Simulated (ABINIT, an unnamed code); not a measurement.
# NaCl (Fm-3m): G0W0 with ABINIT, start to end, part 3 of 3

Wanted: ground state, empty states, screening and self-energy for NaCl (Fm-3m).

ABINIT 10.8.3.22 (patched build); PBE and many-body steps on it, plane waves. Known limits of the many-body steps: not at the basis limit; coarse k mesh.

So far. Step 4 (Empty states on the mesh, 4×4×4 mesh, 88 bands): On this mesh the gap is 5.150 eV. Step 5 (Screening, 4×4×4 mesh, 80 bands, screening to 176.9 eV): Local fields lower ε∞ by 15 %. On a Γ-centred mesh this coarse the value itself is usually too large, while a short band sum pulls it down.

The database entry behind the starting cell differs from later determinations by our own check (an axis about 0.4 % short against later determinations), so it need not match the best structure at ambient conditions.

## (6) Self-energy, 4×4×4 mesh, 80 bands, screening to 176.9 eV

The self-energy is evaluated for the states that the input lists, and the levels follow from it, in one-shot runs by the linearised quasiparticle equation.

This step: G0W0 on PBE, plane waves, norm-conserving pseudopotentials.

run.abi reads:

```
acell 3*1.0 Angstrom
rprim 
  0.000000000000 2.810000000000 2.810000000000
  2.810000000000 0.000000000000 2.810000000000
  2.810000000000 2.810000000000 0.000000000000
ntypat 2
znucl 11 17
natom 2
typat 1 2
xred 
  0.000000000000 0.000000000000 0.000000000000
  0.500000000000 0.500000000000 0.500000000000
pp_dirpath "pseudos"
pseudos "Na.upf, Cl.upf"
ecut 38
ngkpt 4 4 4
nshiftk 1
shiftk 0 0 0
kptopt 1
chksymbreak 0
istwfk *1
occopt 1
irdwfk 1
optdriver 4
nband 80
gwcalctyp 0
ecutsigx 38
symsigma 1
nkptgw 1
kptgw 
  0.0000000000 0.0000000000 0.0000000000
bdgw 
  6 12
ecuteps 6.5
irdscr 1
ppmodel 1
indata_prefix "in"
outdata_prefix "out"
tmpdata_prefix "tmp"
```

The run is started by

```sh
$ abinit run.abi > log
```

Numbers of over 12 decimals in the logs are rounded to 6 here.

Output:

```text
.Version 10.8.3.22 of ABINIT. v10.8.2 released Aug 2026.

 Symmetries : space group Fm -3 m (#225); Bravais cF (face-center cubic)
[... echo of the input left out ...]
== DATASET  1 ==================================================================
-   mpi_nproc: 1, omp_nthreads: -1 (-1 if OMP is not activated)

--- !DatasetInfo
iteration_state: {dtset: 1, }
dimensions: {natom: 2, nkpt: 8, mband: 80, nsppol: 1, nspinor: 1, nspden: 1, mpw: 3383, }
cutoff_energies: {ecut:  38.0, pawecutdg:  -1.0, }
electrons: {nelect:   1.60000000E+01, charge:   0.00000000E+00, occopt:   1.00000000E+00, tsmear:   1.00000000E-02, }

 SIGMA: Calculation of the GW corrections

 Based on a program developped by R.W. Godby, V. Olevano, G. Onida, and L. Reining.
 Incorporated in ABINIT by V. Olevano, G.-M. Rignanese, and M. Torrent.
.Using double precision arithmetic ; gwpc =  8

[... cell and pseudopotentials left out ...]
--------------------------------------------------------------------------------

 ==== K-mesh for the wavefunctions ====
 Number of points in the irreducible wedge :     8
[... list of points left out ...]
 Together with 48 symmetry operations and time-reversal symmetry
 yields    64 points in the full Brillouin Zone.

 ==== Q-mesh for screening function ====
 Number of points in the irreducible wedge :     8
[... list of points left out ...]
 Together with 48 symmetry operations and time-reversal symmetry
 yields    64 points in the full Brillouin Zone.

 vcoul_init : cutoff-mode = AUXILIARY_FUNCTION
 q-points for optical limit:   1
     1)      0.000010    0.000020    0.000030
 setmesh: FFT mesh size selected  =    45x   45x   45
          total number of points  =        91125

 Number of electrons calculated from density =   16.0000; Expected =   16.0000
 average of density, n =  0.053429
 r_s =    1.6471
 omega_plasma =   22.2968 [eV]

 === KS Band Gaps ===
  >>>> For spin  1
   Minimum direct gap =   5.1497 [eV], located at k-point      :   0.0000  0.0000  0.0000
   Fundamental gap    =   5.1497 [eV], Top of valence bands at :   0.0000  0.0000  0.0000
                                       Bottom of conduction at :   0.0000  0.0000  0.0000
 SIGMA fundamental parameters:
 PLASMON POLE MODEL  1
 number of plane-waves for SigmaX                 3383
 number of plane-waves for SigmaC and W            259
 number of plane-waves for wavefunctions          3383
 number of bands                                    80
 number of independent spin polarizations            1
 number of spinorial components                      1
 number of k-points in IBZ                           8
 number of q-points in IBZ                           8
 number of symmetry operations                      48
 number of k-points in BZ                           64
 number of q-points in BZ                           64
 number of frequencies for dSigma/dE                 9
 frequency step for dSigma/dE [eV]                0.25
 number of omega for Sigma on real axis              0
 max omega for Sigma on real axis  [eV]           0.00
 zcut for avoiding poles [eV]                     0.10

 EPSILON^-1 parameters (SCR file):
 dimension of the eps^-1 matrix on file            259
 dimension of the eps^-1 matrix used               259
 number of plane-waves for wavefunctions          3383
 number of bands                                    80
 number of q-points in IBZ                           8
 number of frequencies                               2
 number of real frequencies                          1
 number of imag frequencies                          1

 matrix elements of self-energy operator (all in [eV])

 Perturbative Calculation

--- !SelfEnergy_ee
iteration_state: {dtset: 1, }
kpoint     : [   0.000,    0.000,    0.000, ]
spin       : 1
KS_gap     :    5.150
QP_gap     :    7.999
Delta_QP_KS:    2.849
data: !SigmaeeData |
     Band     E0 <VxcDFT>   SigX SigC(E0)      Z dSigC/dE  Sig(E)    E-E0       E
        6  -0.539 -14.493 -18.927   2.018   0.812  -0.232 -16.453  -1.960  -2.499
        7  -0.539 -14.493 -18.927   2.018   0.812  -0.232 -16.453  -1.960  -2.499
        8  -0.539 -14.493 -18.927   2.018   0.812  -0.232 -16.453  -1.960  -2.499
        9   4.611  -8.178  -4.163  -2.986   0.864  -0.157  -7.289   0.889   5.500
       10  10.523  -8.376  -3.599  -3.173   0.858  -0.166  -7.000   1.376  11.900
       11  10.523  -8.376  -3.599  -3.173   0.858  -0.166  -7.000   1.376  11.900
       12  10.523  -8.376  -3.599  -3.173   0.858  -0.166  -7.000   1.376  11.900

== END DATASET(S) ==============================================================
================================================================================

 -outvars: echo values of variables after computation  --------
           etotal      0.0000000000E+00
            nband          80
             nkpt           8
          spgroup         225
 [... the other variables as echoed above ...]

 Calculation completed.
```

This step gave:

```
G0W0 gap on the points computed              : 7.999 eV
starting gap on the mesh                     : 5.150 eV
k of the valence top                         : 0, 0, 0
k of the conduction bottom                   : 0, 0, 0
Z at the valence top                         : 0.812
Z at the conduction bottom                   : 0.864
least direct G0W0 gap on the computed points : 7.999 eV
```

The gap on the mesh goes from 5.15 eV to 8.00 eV, a correction of +2.85 eV.

Limits: finite bands, cutoff and mesh; coarse k mesh. v1 is the top filled band, c1 the lowest empty one. The levels before and after the correction (eV, zero at the valence-band top of each column):

```
           conduction bottom  valence top
Kohn-Sham               5.15         0.00
     G0W0               8.00         0.00
```

```
             level  energy (eV)
Kohn-Sham  Γ v3-v1        0.000
Kohn-Sham     Γ c1        5.150
Kohn-Sham  Γ c2-c4       11.062
     G0W0  Γ v3-v1        0.000
     G0W0     Γ c1        7.999
     G0W0  Γ c2-c4       14.399
```

## (8) Summary of results

```json
{
 "PBE gap": "5.15 eV, direct",
 "G0W0 gap on the mesh": "8.00 eV",
 "GW settings": "4×4×4 mesh, 80 bands, screening to 176.9 eV, Godby-Needs plasmon pole",
 "known limits": "not at the basis limit; coarse k mesh"
}
```

What this shows: G0W0 moves the gap on the mesh from 5.15 eV to 8.00 eV (+2.85 eV), with Z of 0.81 and 0.86 at the edges. Local fields lower the RPA ε∞ on this mesh from 2.79 to 2.37; a Γ-centred mesh this coarse tends to raise both, most where the direct gap is narrow, while a short band sum lowers them. Only 1 of the mesh's irreducible points was corrected, so a valley elsewhere could overtake. Bands and cutoff are finite, so the gap is not at the basis limit. The miss can reach some tenths of an eV and take either sign; the mesh is an error of its own. In the G0W0 run levels were corrected at 1 k point alone, so a gap called «on the mesh» is the least over those, and an edge elsewhere would be missed. The 4×4×4 mesh is coarse for this cell, which bears on the long-range parts of exchange and screening.

[Paths, hosts, dates, memory and timing lines, banners, echoed tables and standing remarks are left out of the program output.]

[Logs are printed without paths, hosts, clocks, repeated set-up lines and the standing remarks that a program may print on its own settings, such as how far it seeks lower states.]

[Runs of the session that timed out or met a known fault of the program may be left out.]

[Hosts, paths, dates, database ids (printed as entryN), source tags and the programs' standing remarks are cut or masked in the printed files.]

[G0W0 gaps are taken among the corrected bands and points alone; a level outside them can change the order at an edge.]

[Where the unnamed code stands beside ABINIT at settings called matched, ABINIT's density can come from a denser mesh and the files from another edition; pairs whose starting gaps differed by over 0.03 eV were left out, so agreement reads better than it is.]
